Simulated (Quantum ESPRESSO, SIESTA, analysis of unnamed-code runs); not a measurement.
# Where Te_As puts its levels in AlAs (F-43m) (SIESTA), part 2 of 3

Question: at which Fermi levels does Te_As in AlAs (F-43m) change its charge? Model: a cell of 54 host atoms with 1 As taken out and 1 Te put in.

SIESTA 5.4.2; SIESTA numerical-orbital DFT, PBEsol, DZP basis, PseudoDojo 0.4.1 potentials converted to PSML; charged supercells in a uniform background, point-charge correction with alignment at far sites.

So far. Step 2 (Band edges): The gap at this level is 1.52 eV.

## Step 3: Relaxing each charge state

Level of this step: SIESTA numerical-orbital DFT, PBEsol, DZP basis, PseudoDojo 0.4.1 potentials converted to PSML; relaxation of all atoms of a defect supercell (SIESTA).

Each state starts from the atoms near the defect displaced at random, so that no symmetry of the ideal site is imposed. An odd electron count needs spin polarisation, and the total moment is held fixed to keep the state apart from its neighbours in spin. Charge 0 is shown in full.

File defect.fdf:

```
SystemName                      Al27TeAs26
SystemLabel                     defect
NumberOfSpecies                 3
NumberOfAtoms                   54
%block ChemicalSpeciesLabel
  1   13 Al
  2   33 As
  3   52 Te
%endblock ChemicalSpeciesLabel
LatticeConstant                 1.0 Ang
%block LatticeVectors
     0.007860000     8.549952000     8.549952000
     8.549952000     0.007860000     8.549952000
     8.549952000     8.549952000     0.007860000
%endblock LatticeVectors
AtomicCoordinatesFormat         Fractional
%block AtomicCoordinatesAndAtomicSpecies
     0.000022914     0.000022914     0.000022914  1
     0.083308958     0.083308958     0.083308958  2
     0.000022914     0.000022914     0.333356247  1
     0.083308958     0.083308958     0.416642292  2
     0.000022914     0.000022914     0.666689580  1
     0.083308958     0.083308958     0.749975625  2
     0.000022914     0.333356247     0.000022914  1
     0.083308958     0.416642292     0.083308958  2
     0.000022914     0.333356247     0.333356247  1
     0.085291834     0.418041268     0.411586533  2
     0.000022914     0.333356247     0.666689580  1
     0.086586106     0.416555385     0.751409290  2
     0.000022914     0.666689580     0.000022914  1
     0.083308958     0.749975625     0.083308958  2
     0.000022914     0.666689580     0.333356247  1
     0.081083902     0.750192396     0.413960893  2
     0.000022914     0.666689580     0.666689580  1
     0.083308958     0.749975625     0.749975625  2
     0.333356247     0.000022914     0.000022914  1
     0.416642292     0.083308958     0.083308958  2
     0.333356247     0.000022914     0.333356247  1
     0.417136222     0.078476697     0.419601910  2
     0.333356247     0.000022914     0.666689580  1
     0.419260946     0.079617872     0.747945722  2
     0.333356247     0.333356247     0.000022914  1
     0.420438174     0.415962472     0.084440690  2
     0.335146614     0.332198743     0.336877319  1
     0.416949018     0.420415189     0.412193029  3
     0.337263439     0.329265363     0.665723437  1
     0.421561152     0.415535658     0.747183027  2
     0.333356247     0.666689580     0.000022914  1
     0.418872910     0.745875497     0.081931913  2
     0.328425371     0.667823063     0.336106251  1
     0.418591431     0.752461743     0.417104020  2
     0.333356247     0.666689580     0.666689580  1
     0.416642292     0.749975625     0.749975625  2
     0.666689580     0.000022914     0.000022914  1
     0.749975625     0.083308958     0.083308958  2
     0.666689580     0.000022914     0.333356247  1
     0.746294236     0.084330353     0.415138177  2
     0.666689580     0.000022914     0.666689580  1
     0.749975625     0.083308958     0.749975625  2
     0.666689580     0.333356247     0.000022914  1
     0.753430496     0.417783877     0.078723936  2
     0.661692142     0.335395566     0.335447961  1
     0.745022723     0.418613212     0.418969481  2
     0.666689580     0.333356247     0.666689580  1
     0.749975625     0.416642292     0.749975625  2
     0.666689580     0.666689580     0.000022914  1
     0.749975625     0.749975625     0.083308958  2
     0.666689580     0.666689580     0.333356247  1
     0.749975625     0.749975625     0.416642292  2
     0.666689580     0.666689580     0.666689580  1
     0.749975625     0.749975625     0.749975625  2
%endblock AtomicCoordinatesAndAtomicSpecies
%block kgrid.MonkhorstPack
    2   0   0  0.50
    0   2   0  0.50
    0   0   2  0.50
%endblock kgrid.MonkhorstPack
XC.Functional                   GGA
XC.Authors                      PBEsol
PAO.BasisSize                   DZP
PAO.EnergyShift                 0.005 Ry
Mesh.Cutoff                     300 Ry
Spin                            polarized
%block DM.InitSpin
    27   0.200
    28   0.200
    29   0.200
    33   0.200
    45   0.200
%endblock DM.InitSpin
Spin.Fix                        true
Spin.Total                      1.0
OccupationFunction              FD
ElectronicTemperature           0.01 eV
MaxSCFIterations                150
SCF.MustConverge                true
SCF.Mixer.Method                Pulay
SCF.Mixer.Weight                0.1
SCF.Mixer.History               10
SCF.DM.Tolerance                3.0e-4
SCF.H.Tolerance                 3.0e-3 eV
WriteForces                     true
Charge.Mulliken                 end
SaveRho                         true
SaveElectrostaticPotential      true
Charge.Hirshfeld                end
Charge.Voronoi                  end
MD.TypeOfRun                    Broyden
MD.Steps                        90
MD.MaxForceTol                  0.04 eV/Ang
MD.MaxDispl                     0.15 Ang
WriteCoorStep                   true
AtomCoorFormatOut               Fractional
```

Run with:

```sh
> OMP_NUM_THREADS=1 siesta defect.fdf > defect.out
```

Output:

```text
Version         : 5.4.2

                           ***********************
                           *  WELCOME TO SIESTA  *
                           ***********************

[...]
reinit: Reading from file defect.fdf

reinit: -----------------------------------------------------------------------
reinit: System Name: Al27TeAs26
reinit: -----------------------------------------------------------------------
reinit: System Label: defect
reinit: -----------------------------------------------------------------------

[...]
initatom: Reading input for the pseudopotentials and atomic orbitals ----------
Species number:   1 Atomic number:   13 Label: Al
Species number:   2 Atomic number:   33 Label: As
Species number:   3 Atomic number:   52 Label: Te

[... pseudopotential checks and orbital generation ...]

prinput: Basis input

PAO.BasisType split

%block ChemicalSpeciesLabel
    1   13 Al                      # Species index, atomic number, species label
    2   33 As                      # Species index, atomic number, species label
    3   52 Te                      # Species index, atomic number, species label
%endblock ChemicalSpeciesLabel

%block PAO.Basis                 # Define Basis set
# WARNING: This information might be incomplete!
Al                    2                    # Species label, number of l-shells
 n=3   0   2                         # n, l, Nzeta
   6.641      4.635
   1.000      1.000
 n=3   1   2 P   1                   # n, l, Nzeta, Polarization, NzetaPol
   8.738      6.223
   1.000      1.000
As                    4                    # Species label, number of l-shells
 n=4   0   2                         # n, l, Nzeta
   5.233      3.543
   1.000      1.000
 n=4   1   2                         # n, l, Nzeta
   6.885      4.743
   1.000      1.000
 n=3   2   1                         # n, l, Nzeta
   2.743
   1.000
 n=4   2   1                         # n, l, Nzeta
   6.885
   1.000
Te                    4                    # Species label, number of l-shells
 n=5   0   2                         # n, l, Nzeta
   5.360      3.681
   1.000      1.000
 n=5   1   2                         # n, l, Nzeta
[...]
n=4   2   1                         # n, l, Nzeta
   3.113
   1.000
 n=5   2   1                         # n, l, Nzeta
   6.858
   1.000
%endblock PAO.Basis

prinput: ----------------------------------------------------------------------

coor:   Atomic-coordinates input format  =     Fractional

[...]
siesta: System type = bulk

initatomlists: Number of atoms, orbitals, and projectors:     54   837   972

[... echo of the settings ...]

siesta: k-grid: Number of k-points = 4
siesta: k-points from Monkhorst-Pack grid
siesta: k-cutoff (effective) =    12.080 Ang
siesta: k-point supercell and displacements
siesta: k-grid:     2     0     0      0.500
siesta: k-grid:     0     2     0      0.500
siesta: k-grid:     0     0     2      0.500

diag: Algorithm                                     = D&C
diag: Absolute tolerance                            =  0.100E-15
diag: Orthogonalization factor                      =  0.100E-05

superc: Internal auxiliary supercell:     3 x     3 x     3  =      27
superc: Number of atoms, orbitals, and projectors:   1458  22599  26244

                     ====================================
                        Begin Broyden opt. move =      0
                     ====================================

[...]
superc: Internal auxiliary supercell:     3 x     3 x     3  =      27
superc: Number of atoms, orbitals, and projectors:   1458  22599  26244

outcell: Unit cell vectors (Ang):
        0.007860    8.549952    8.549952
        8.549952    0.007860    8.549952
        8.549952    8.549952    0.007860

outcell: Cell vector modules (Ang)   :   12.091461   12.091461   12.091461
outcell: Cell angles (23,13,12) (deg):     59.9392     59.9392     59.9392
outcell: Cell volume (Ang**3)        :   1248.3080
[...]
Initializing Density Matrix...

[...]
DM filled with atomic data (user-defined):

InitMesh: MESH = 108 x 108 x 108 = 1259712
InitMesh: Mesh cutoff (required, used) =   300.000   330.434 Ry

[...]
iscf     Eharris(eV)        E_KS(eV)     FreeEng(eV)     dDmax     Ef_up Ef_dn(eV) dHmax(eV)
   scf:    1   -79453.941188   -79498.920385   -79498.923520  0.740018 -3.404930 -5.481230  7.313862
[...]
scf:    2   -79501.376770   -79500.249221   -79500.252043  0.007410 -3.440728 -5.426969  4.933305
[...]
scf:    3   -79501.960818   -79501.354985   -79501.357250  0.014652 -3.530065 -5.308723  1.057967
[...]
scf:    4   -79501.712588   -79501.579558   -79501.581797  0.007122 -3.524852 -5.236564  0.516222
[...]
scf:    5   -79501.586594   -79501.593925   -79501.595999  0.002329 -3.546176 -5.209367  0.371992
[...]
scf:    6   -79501.611486   -79501.607748   -79501.609827  0.002547 -3.531327 -5.192339  0.158331
[...]
scf:    7   -79501.612276   -79501.610280   -79501.612290  0.003058 -3.529065 -5.174982  0.097477
[...]
scf:    8   -79501.611010   -79501.610718   -79501.612701  0.000445 -3.529297 -5.176049  0.090794
[...]
scf:    9   -79501.611159   -79501.611149   -79501.613104  0.000374 -3.532376 -5.175207  0.013971
[...]
1   1.00000
New DM after history re-use:

[...]
iscf     Eharris(eV)        E_KS(eV)     FreeEng(eV)     dDmax     Ef_up Ef_dn(eV) dHmax(eV)
   scf:    1   -79503.010040   -79503.006216   -79503.006422  0.016470 -3.433956 -5.237281  0.045616
[...]
scf:    2   -79502.990782   -79503.001689   -79503.001906  0.000563 -3.433475 -5.239280  0.171313
[...]
scf:    3   -79503.007734   -79503.006640   -79503.006849  0.000436 -3.433830 -5.237143  0.003107
[...]
scf:    4   -79503.006652   -79503.006648   -79503.006856  0.000022 -3.433845 -5.237552  0.000773
     spin moment: {S} , |S| = {        0.0        0.0    1.00000 }     1.00000

SCF Convergence by DM+H criterion
[...]
SCF cycle converged after 4 iterations

[...]
siesta: E_KS(eV) =           -79503.0066

siesta: Atomic forces (eV/Ang):
     1   -0.002605    0.001214   -0.003745
     2   -0.000295   -0.004155   -0.001779
     3   -0.006174    0.007058    0.001527
     4   -0.001674    0.004459    0.001268
     5   -0.000347   -0.002055   -0.003537
     6   -0.010207    0.009219   -0.005786
     7    0.003804   -0.007396   -0.006804
     8    0.000070   -0.007193   -0.000602
     9   -0.005323    0.008641    0.008949
    10    0.011997    0.000709   -0.002536
[...]
50    0.001115    0.002546    0.001496
    51    0.000329    0.002734   -0.004682
    52    0.002369   -0.000866    0.001702
    53   -0.004873   -0.004601    0.000419
    54   -0.001844   -0.006484   -0.006172
   Tot    0.016992    0.000039   -0.008457
   Max    0.032246
   Res    0.007867    sqrt( Sum f_i^2 / 3N )
   Max    0.032246    constrained

Stress tensor Voigt[x,y,z,yz,xz,xy] (kbar):       -4.76       -4.80       -4.76        1.38        1.34        1.37
[...]
outcoor: Relaxed atomic coordinates (fractional):
    0.00006709   -0.00000716   -0.00023520   1       1  Al
    0.08358155    0.08306971    0.08304696   2       2  As
   -0.00043757    0.00121644    0.33270883   1       3  Al
    0.08264937    0.08336612    0.41701366   2       4  As
    0.00006720   -0.00014932    0.66679797   1       5  Al
    0.08286690    0.08346132    0.75012591   2       6  As
    0.00170702    0.33273277   -0.00008411   1       7  Al
    0.08370463    0.41698665    0.08313176   2       8  As
    0.00037070    0.33273478    0.33254477   1       9  Al
    0.08035686    0.41761745    0.41736057   2      10  As
    0.00039261    0.33262853    0.66698474   1      11  Al
    0.08205806    0.41728308    0.75044606   2      12  As
   -0.00000156    0.66672726   -0.00040587   1      13  Al
    0.08323215    0.75026672    0.08259990   2      14  As
   -0.00060468    0.66729637    0.33161623   1      15  Al
    0.07856354    0.75178746    0.41780204   2      16  As
   -0.00006085    0.66705479    0.66749707   1      17  Al
    0.08331744    0.75021530    0.75002073   2      18  As
    0.33328399   -0.00023061    0.00058616   1      19  Al
    0.41704915    0.08327972    0.08286593   2      20  As
[...]
0.41591540    0.41830000    0.41596492   3      28  Te
[...]
0.68797058    0.32692958    0.32527251   1      45  Al
    0.75059861    0.41803764    0.41770608   2      46  As
    0.66816135    0.33210607    0.66740227   1      47  Al
    0.75093348    0.41659176    0.74970824   2      48  As
    0.66777245    0.66758126   -0.00075119   1      49  Al
    0.75035735    0.75030680    0.08298347   2      50  As
    0.66718145    0.66765768    0.33220248   1      51  Al
    0.75005203    0.74974940    0.41674600   2      52  As
    0.66668904    0.66638973    0.66666297   1      53  Al
    0.75036373    0.74960268    0.74971335   2      54  As

[...]
siesta: Final energy (eV):
siesta:  Band Struct. =  -12938.852178
siesta:       Kinetic =   56031.200451
siesta:       Hartree =   27441.529078
[...]
siesta:         Exch. =  -17016.473205
siesta:         Corr. =   -1079.258421
[...]
siesta:   Exch.-corr. =  -18095.731627
siesta:  Ion-electron = -111341.623081
siesta:       Ion-ion =  -33538.381468
[...]
siesta:         Total =  -79503.006648
siesta:      Fermi_up =      -3.433845
siesta:      Fermi_dn =      -5.237552

siesta: Stress tensor (static) (eV/Ang**3):
siesta:    -0.002973    0.000855    0.000833
siesta:     0.000855   -0.002995    0.000863
siesta:     0.000833    0.000863   -0.002971

siesta: Cell volume =       1248.307959 Ang**3

siesta: Pressure (static):
siesta:                Solid            Molecule  Units
siesta:           0.00003245          0.00003265  Ry/Bohr**3
siesta:           0.00297945          0.00299821  eV/Ang**3
siesta:           4.77359871          4.80365773  kBar

[...]
mulliken: Qtot =      244.000

[...]
mulliken: Qtot =      243.000

Mulliken Atomic Populations:
Atom #   charge [q] valence [e]      Sz [e]  Species
     1    -0.466929    3.466929    0.024789  Al
     2     0.469031   14.530969    0.004473  As
     3    -0.441804    3.441804    0.032250  Al
     4     0.470363   14.529637    0.006066  As
     5    -0.466358    3.466358    0.023882  Al
     6     0.466823   14.533177    0.005027  As
     7    -0.442600    3.442600    0.031175  Al
     8     0.470270   14.529730    0.006135  As
     9    -0.441252    3.441252    0.033289  Al
    10     0.467935   14.532065    0.008287  As
    11    -0.468096    3.468096    0.027441  Al
    12     0.467764   14.532236    0.007830  As
    13    -0.465642    3.465642    0.024125  Al
    14     0.466739   14.533261    0.004942  As
    15    -0.468852    3.468852    0.027767  Al
    16     0.468313   14.531687    0.007972  As
    17    -0.468697    3.468697    0.028081  Al
    18     0.467136   14.532864    0.005068  As
    19    -0.442003    3.442003    0.032209  Al
    20     0.470393   14.529607    0.006099  As
[...]
28     0.477468   15.522532    0.013019  Te
[...]
45    -0.496685    3.496685    0.039015  Al
    46     0.467668   14.532332    0.008189  As
    47    -0.468033    3.468033    0.027671  Al
    48     0.456336   14.543664    0.005440  As
    49    -0.468778    3.468778    0.028136  Al
    50     0.467224   14.532776    0.005068  As
    51    -0.468666    3.468666    0.028138  Al
    52     0.455638   14.544362    0.005706  As
    53    -0.479175    3.479175    0.025930  Al
    54     0.455566   14.544434    0.003915  As
 Total     0.000000                1.000000

[...]
Job completed
```

The steps and moves of this run count from the displaced start.

Step by step:

| step | energy less that of the first step (eV) | largest force (eV/Å) |
| --- | --- | --- |
| 0 | 0.0000 | 3.2598 |
| 1 | -0.6602 | 2.0717 |
| 2 | -1.2453 | 0.6526 |
| 3 | -1.3215 | 0.3783 |
| 4 | -1.3880 | 0.0855 |
| 5 | -1.3913 | 0.0650 |
| 6 | -1.3943 | 0.0470 |
| 7 | -1.3954 | 0.0413 |

The atoms that moved most (Å):

| atom | dx | dy | dz | length |
| --- | --- | --- | --- | --- |
| Al27 | -0.153 | -0.164 | -0.139 | 0.264 |
| Al45 | -0.159 | 0.138 | 0.152 | 0.260 |
| Al33 | 0.112 | -0.124 | 0.163 | 0.233 |
| Al29 | 0.150 | 0.112 | -0.120 | 0.222 |
| As10 | 0.046 | 0.007 | -0.046 | 0.065 |
| As46 | -0.016 | 0.037 | 0.043 | 0.059 |
| As12 | -0.002 | -0.047 | -0.032 | 0.057 |
| As26 | -0.024 | -0.049 | -0.005 | 0.055 |

Neighbours of Te28 at the end:

| atom | distance (Å) |
| --- | --- |
| Al45 | 2.684 |
| Al29 | 2.684 |
| Al33 | 2.692 |
| Al27 | 2.693 |
| As32 | 4.033 |
| As12 | 4.037 |
| As26 | 4.047 |
| As16 | 4.052 |
| As34 | 4.052 |
| As10 | 4.053 |
| As46 | 4.056 |
| As40 | 4.056 |
| As30 | 4.061 |
| As44 | 4.065 |
| As24 | 4.076 |
| As22 | 4.078 |

Energies on the run's own zero. States near gap, by row:

| spin | k | band | energy (eV) | filled by count |
| --- | --- | --- | --- | --- |
| up | 0 | 240 | -5.916 | 1 |
| up | 0 | 241 | -5.915 | 1 |
| up | 0 | 242 | -5.527 | 1 |
| up | 0 | 243 | -5.526 | 1 |
| up | 0 | 244 | -3.484 | 1 |
| up | 0 | 245 | -3.378 | 0 |
| up | 0 | 246 | -3.375 | 0 |
| up | 0 | 247 | -3.191 | 0 |
| up | 0 | 248 | -3.076 | 0 |
| up | 1 | 240 | -6.019 | 1 |
| up | 1 | 241 | -5.93 | 1 |
| up | 1 | 242 | -5.835 | 1 |
| up | 1 | 243 | -5.647 | 1 |
| up | 1 | 244 | -3.729 | 1 |
| up | 1 | 245 | -3.036 | 0 |
| up | 1 | 246 | -2.972 | 0 |
| up | 1 | 247 | -2.822 | 0 |
| up | 1 | 248 | -2.748 | 0 |
| down | 0 | 239 | -6.072 | 1 |
| down | 0 | 240 | -5.911 | 1 |
| down | 0 | 241 | -5.91 | 1 |
| down | 0 | 242 | -5.522 | 1 |
| down | 0 | 243 | -5.521 | 1 |
| down | 0 | 244 | -3.382 | 0 |
| down | 0 | 245 | -3.307 | 0 |
| down | 0 | 246 | -3.305 | 0 |
| down | 0 | 247 | -3.146 | 0 |
| down | 1 | 239 | -6.081 | 1 |
| down | 1 | 240 | -6.014 | 1 |
| down | 1 | 241 | -5.923 | 1 |
| down | 1 | 242 | -5.829 | 1 |
| down | 1 | 243 | -5.642 | 1 |
| down | 1 | 244 | -3.643 | 0 |
| down | 1 | 245 | -2.961 | 0 |
| down | 1 | 246 | -2.911 | 0 |
| down | 1 | 247 | -2.767 | 0 |

Spin density in the ac plane at fractional y = 0.417, through the centre, with atoms of As and Te within 0.45 Å of it.

Ten even steps from '0' (-0.61 × 1e-3 e/Å³) to '9' (2.89 × 1e-3 e/Å³), each cell a mean:
```
7421112356654211113689863100124699
7532223355554321123578763221123578
3322223333322222222344432222223344
1111233332111222222222100122222221
0111123332102333222221101222222210
0122112232101222211221101222222210
1011101122211111001232101122112332
3100001234321100002466421000013566
7421112456543211113589752111124799
7532223455543222223578863222234688
4322223344322122233445432222223445
1001222322111222223332100112222221
0011222221113334322221000122222210
1121222222112323422221101223222221
1122222222212223321222211133212332
3111101233332222211344321011112444
4211112344443211112456532111123566
4322233455443222223466532332233566
3222334555322222223445422233333444
1111233443211222223333210123333322
0111122332101222222222101111222211
0122111222101211112221001221112221
2111111222211112101343200122112333
4210001234432111002577530000113576
```
Columns run along a (12.1 Å), rows up along c (12.1 Å). Atoms in or near the plane, at fractional coordinates: As at (0.08, 0.08), As at (0.08, 0.42), As at (0.08, 0.75), As at (0.42, 0.08), Te at (0.42, 0.42), As at (0.42, 0.75), As at (0.75, 0.08), As at (0.75, 0.42), As at (0.75, 0.75).

[end of part 2 of 3]

[Logs are printed without paths, hosts, clocks, repeated set-up lines and the standing remarks that a program may print on its own settings, such as how far it seeks lower states.]

[Hosts, paths, dates, database ids (printed as entryN), source tags and the programs' standing remarks are cut or masked in the printed files.]

[For some hosts the program warned that the k-mesh of the response run may be too coarse for force constants and the static dielectric constant; such warnings are not shown here.]

[Charge tables in the logs are Mulliken or Hirshfeld populations, whose sizes and signs can differ; where basis functions stand at a vacancy, SIESTA counts their charge against the missing atom's valence.]

[In relaxation paths of CP2K, step 0 can be the structure after the first move, since the trajectory file begins there, and the last row can be the final structure solved once more.]

[This study's Quantum ESPRESSO runs used version 7.5.]
